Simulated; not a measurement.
Computed results, one entry a study.

```json
{"subject": "NaH (Fm-3m): from the cell to its phonons", "lattice_ang": [[0.0, 2.3957, 2.3957], [2.3957, 0.0, 2.3957], [2.3957, 2.3957, 0.0]], "atoms": [["Na", 0.0, 0.0, 0.0], ["H", 0.5, 0.5, 0.5]], "method": "DFT PBEsol, scalar-relativistic, plane waves, PAW; PAW set soft_1", "program": "unnamed code", "settings_of_one_run": "cutoff 420 eV, 8×8×8 k-mesh, 4×4×4 q-mesh, fixed occupations, PAW set soft 1", "cost": "4 runs, 57 s in all on 4 threads of Arm Neoverse V1, shared host (the runs of this entry)", "notes": "The PAW files were made for PBE and serve the other functionals too. With the macroscopic field of the longitudinal modes the top of the zone-centre spectrum lies at 892 cm⁻¹, against 520 cm⁻¹ without it. These are harmonic frequencies at zero temperature: anharmonic shifts, linewidths and thermal expansion are left out.", "results": {"space_group_after_relaxation_within_0p01_a": "Fm-3m", "volume_per_atom": "13.7 Å³", "gap_on_the_k_mesh": "3.61 eV", "highest_optical_mode_at_the_zone_centre_no_lo_to_term": "520 cm⁻¹", "top_of_the_zone_centre_spectrum_with_the_field": "892 cm⁻¹", "lowest_optical_zone_centre_mode": "520 cm⁻¹", "mean_high_frequency_dielectric_constant": "3.25", "mean_static_dielectric_constant": "9.56", "largest_born_charge_third_of_the_trace": "0.959 e", "lowest_mode_on_the_q_mesh_acoustic_modes_at_gamma_apart": "92.7 cm⁻¹", "highest_frequency_on_the_path_or_at_a_solved_wavevector": "892 cm⁻¹", "zero_point_energy_per_atom": "79.8 meV", "heat_capacity_at_300_k": "17.2 J/(mol atoms K)", "vibrational_entropy_at_300_k": "19.2 J/(mol atoms K)", "debye_temperature_second_moment": "960 K", "imaginary_modes_on_the_4x4x4_q_mesh": "none"}}
```

[Logs are printed without paths, hosts, clocks, repeated set-up lines and the standing remarks that a program may print on its own settings, such as how far it seeks lower states.]

[Hosts, paths, dates, database ids (printed as entryN), source tags and the programs' standing remarks are cut or masked in the printed files.]
